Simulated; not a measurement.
# SrLi2SnS4: what the settings do to the optical spectrum, part 2 of 2

Aim: to see which settings the spectrum of SrLi2SnS4 depends on, and what each costs.

DFT, LDA, plane-wave PAW, default files, scalar-relativistic, independent-particle optical response without local fields.

So far. Step 5 (Scissors of 1.2 eV): ε∞ goes from 6.04 to 5.17, the least direct gap goes from 2.46 to 3.66 eV, the onset goes from 2.84 to 4.02 eV and the main peak goes from 5.33 to 6.53 eV, at about the same cost.

## Step 6: Scissors of 1.6 eV (continued)

The Im ε, E ∥ x or y has structure finer than the step of the table below, so its rows give means over 0.5 eV, whole bins alone (the curve runs from 0 to 14 eV). Peaks (eV: height): base run 3.35: 8.21, 5.35: 12.1; scissors of 1.6 eV 4.95: 8.21, 6.95: 12.1.

The runs together, line E ∥ x or y. The Im ε, E ∥ x or y by photon energy; means over each step:

| photon energy (eV) | base run | scissors of 1.6 eV |
| --- | --- | --- |
| 2.0 | 0 | 0 |
| 2.5 | 0.00525 | 0 |
| 3.0 | 1.79 | 0 |
| 3.5 | 6.68 | 0 |
| 4.0 | 3.33 | 0.00124 |
| 4.5 | 5.86 | 0.792 |
| 5.0 | 8.70 | 6.70 |
| 5.5 | 10.6 | 3.55 |
| 6.0 | 8.65 | 5.33 |
| 6.5 | 7.57 | 7.94 |
| 7.0 | 6.52 | 10.8 |
| 7.5 | 4.78 | 8.80 |
| 8.0 | 4.11 | 7.80 |
| 8.5 | 4.15 | 6.81 |
| 9.0 | 3.11 | 5.15 |
| 9.5 | 3.04 | 4.00 |
| 10.0 | 2.89 | 4.34 |
| 10.5 | 2.76 | 3.21 |
| 11.0 | 2.41 | 3.02 |
| 11.5 | 1.76 | 2.92 |
| 12.0 | 1.16 | 2.79 |
| 12.5 | 0.927 | 2.51 |
| 13.0 | 0.739 | 1.91 |
| 13.5 | 0.605 | 1.26 |

ε∞ goes from 6.04 to 4.94, the least direct gap goes from 2.46 to 4.06 eV, the onset goes from 2.84 to 4.41 eV and the main peak goes from 5.33 to 6.93 eV, at about the same cost.

## Step 7: Scissors of 2 eV

input.yaml reads:

```yaml
crystal:
  lattice:
    - [-3.3295, 3.3295, 3.959]
    - [3.3295, -3.3295, 3.959]
    - [3.3295, 3.3295, -3.959]
  atoms:
    - { symbol: Sn, position: [0.0, 0.0, 0.0] }
    - { symbol: Sr, position: [0.5, 0.5, 0.0] }
    - { symbol: S, position: [0.37794, 0.96474, 0.0] }
    - { symbol: S, position: [0.62206, 0.62206, 0.5868] }
    - { symbol: S, position: [0.96474, 0.37794, 0.0] }
    - { symbol: S, position: [0.03526, 0.03526, 0.4132] }
    - { symbol: Li, position: [0.75, 0.25, 0.5] }
    - { symbol: Li, position: [0.25, 0.75, 0.5] }
kpoints:
  mp_grid: { grid: [5, 5, 5] }
scf:
  occupations: { method: fixed }
hamiltonian:
  xc: lda
  pseudopotentials: { kind: paw }
output:
  optics:
    e_range: [0, 14]
    de: 0.05
    sigma: 0.1
    scissors: 2.0
    nscf_kmesh: { grid: [6, 6, 6] }
    bands: { spectra_wanted_up_to: 14 }
```

On the command line:

```
> dft run input.yaml --threads 4 --pin off --max-ram 8192MiB --backend cpu --events-out ev --progress --plain --runs-dir out
```

Numbers of over 12 decimals in the logs are rounded to 6 here.

What it wrote:

```text
[...]
Crystal: 8 atoms, lattice volume = 175.551 Å³
Basis set: ecut = 420 eV, 3445 PW (Γ)
Bands: 35, of which v1, the nominal top of the filled ones, is band 27 counted from 1 (26 counted from 0)
[...]
k-points: 18 of 125 (time reversal used)
[...]
SCF 1 converged in 10 iterations: F = -13215.430570 eV  dr2 = 1.19e-12
[...]
SCF converged after 10 iterations
Free energy (F): -13215.430570 eV
[...]
Fermi energy:    4.767256 eV
[...]
(head of the table of spectra)
# eps_inf(xx yy zz) = 4.798670 4.798670 4.644782
# eps_inf_bands = all
# eps_inf_summed_bands(xx yy zz) = 4.752218 4.752218 4.596200
# eps_inf_completed(xx yy zz) = 4.798670 4.798670 4.644782
# k_sum = mesh_cells
# eps2_relative_error = 0.0005
# eps_inf_relative_error = 0.0040
# f_sum_n_eff(xx yy zz) = 36.641249 36.641249 36.409659 of n_electrons = 54.000000
# f_sum_n_eff_momentum_only(xx yy zz) = 41.718213 41.718213 41.495119
# n_bands = 71
# n_bands_set_by = photon_energy
# valid_up_to_ev = 19.895772
# evaluated_top_ev = 65.100000
# all_electron_strengths = true
# band_completion = completed
# lanczos_steps = 7
# wanted_up_to_ev = 14.000000
# change_inside_cells = 0.0001 (estimated)
```

It took 2.1 min on 4 threads of Intel Xeon at 2.50GHz (Skylake/Cascade Lake), shared host; peak memory 1.7 GiB; 7.3 min of CPU time.

Numbers from this step:

```
electronic dielectric constant ε∞, mean over x, y and z (by symmetry where fewer were run) : 4.747
absorption onset, first axis (α over 10⁴ cm⁻¹, or the direct gap if that lies higher)      : 4.808 eV
main peak of Im epsilon, first axis                                                        : 7.332 eV
least direct gap on the mesh                                                               : 4.455 eV
bands summed                                                                               : 71
spectra valid up to                                                                        : 19.90 eV
electrons in the f-sum                                                                     : 36.64
```

The Im ε, E ∥ x or y has structure finer than the step of the table below, so its rows give means over 0.5 eV, whole bins alone (the curve runs from 0 to 14 eV). Peaks (eV: height): base run 3.35: 8.21, 5.35: 12.1; scissors of 2 eV 5.35: 8.21, 7.35: 12.1.

The runs together, line E ∥ x or y. The Im ε, E ∥ x or y by photon energy; means over each step:

| photon energy (eV) | base run | scissors of 2 eV |
| --- | --- | --- |
| 2.0 | 0 | 0 |
| 2.5 | 0.00525 | 0 |
| 3.0 | 1.79 | 0 |
| 3.5 | 6.68 | 0 |
| 4.0 | 3.33 | 0 |
| 4.5 | 5.86 | 0.00525 |
| 5.0 | 8.70 | 1.79 |
| 5.5 | 10.6 | 6.68 |
| 6.0 | 8.65 | 3.33 |
| 6.5 | 7.57 | 5.86 |
| 7.0 | 6.52 | 8.70 |
| 7.5 | 4.78 | 10.6 |
| 8.0 | 4.11 | 8.65 |
| 8.5 | 4.15 | 7.57 |
| 9.0 | 3.11 | 6.52 |
| 9.5 | 3.04 | 4.78 |
| 10.0 | 2.89 | 4.11 |
| 10.5 | 2.76 | 4.15 |
| 11.0 | 2.41 | 3.11 |
| 11.5 | 1.76 | 3.04 |
| 12.0 | 1.16 | 2.89 |
| 12.5 | 0.927 | 2.76 |
| 13.0 | 0.739 | 2.41 |
| 13.5 | 0.605 | 1.76 |

ε∞ goes from 6.04 to 4.75, the least direct gap goes from 2.46 to 4.46 eV, the onset goes from 2.84 to 4.81 eV and the main peak goes from 5.33 to 7.33 eV, at about the same cost.

## Step 8: The ladder

Times are for 4 threads of Intel Xeon at 2.50GHz (Skylake/Cascade Lake), shared host. The series side by side:

| no. | run | least direct gap on the mesh (eV) | absorption onset, first axis (α over 10⁴ cm⁻¹, or the direct gap if that lies higher) (eV) | electronic dielectric constant ε∞, mean over x, y and z (by symmetry where fewer were run) | main peak of Im epsilon, first axis (eV) | time | memory (GiB) |
| --- | --- | --- | --- | --- | --- | --- | --- |
| 1 | spectrum | 2.455 | 2.843 | 6.038 | 5.332 | 2.3 min | 1.7 |
| 2 | scissors of 0.4 eV | 2.855 | 3.233 | 5.705 | 5.732 | 2.2 min | 1.7 |
| 3 | scissors of 0.8 eV | 3.255 | 3.624 | 5.417 | 6.132 | 2.1 min | 1.7 |
| 4 | scissors of 1.2 eV | 3.655 | 4.018 | 5.166 | 6.532 | 2.2 min | 1.6 |
| 5 | scissors of 1.6 eV | 4.055 | 4.413 | 4.945 | 6.932 | 2.2 min | 1.7 |
| 6 | scissors of 2 eV | 4.455 | 4.808 | 4.747 | 7.332 | 2.1 min | 1.7 |

## Step 9: What came out

| Item | Value |
| --- | --- |
| electronic dielectric constant ε∞, mean over x, y and z (by symmetry where fewer were run) (independent particles) | 6.04 |
| absorption onset, first axis (α over 10⁴ cm⁻¹, or the direct gap if that lies higher) | 2.84 eV |
| main peak of Im epsilon, first axis | 5.33 eV |
| photocurrent from vertical transitions in a film 500 nm thick on a perfect mirror (two passes), AM1.5G, no front reflection, all carriers collected | 3.06 mA/cm² |

In words: ε∞ moves most in “scissors of 2 eV” (-21 %), “scissors of 1.6 eV” (-18 %) and “scissors of 1.2 eV” (-14 %). The absorption coefficient passes 10⁴ cm⁻¹ at 2.84 eV, inside the visible range. Across the runs of step 8 the least direct gap on the mesh runs from 2.46 eV (spectrum) to 4.46 eV (scissors of 2 eV). Excitons and phonon-assisted transitions are missing, and so are local fields; LDA gaps are as a rule too small, which pulls the onset down and ε∞ up. In the base run ε includes the program's bounded estimate of what the bands above those summed add. Spin-orbit coupling is left out although heavy atoms are present.

[Logs are printed without paths, hosts, clocks, repeated set-up lines and the standing remarks that a program may print on its own settings, such as how far it seeks lower states.]

[Hosts, paths, dates, database ids (printed as entryN), source tags and the programs' standing remarks are cut or masked in the printed files.]
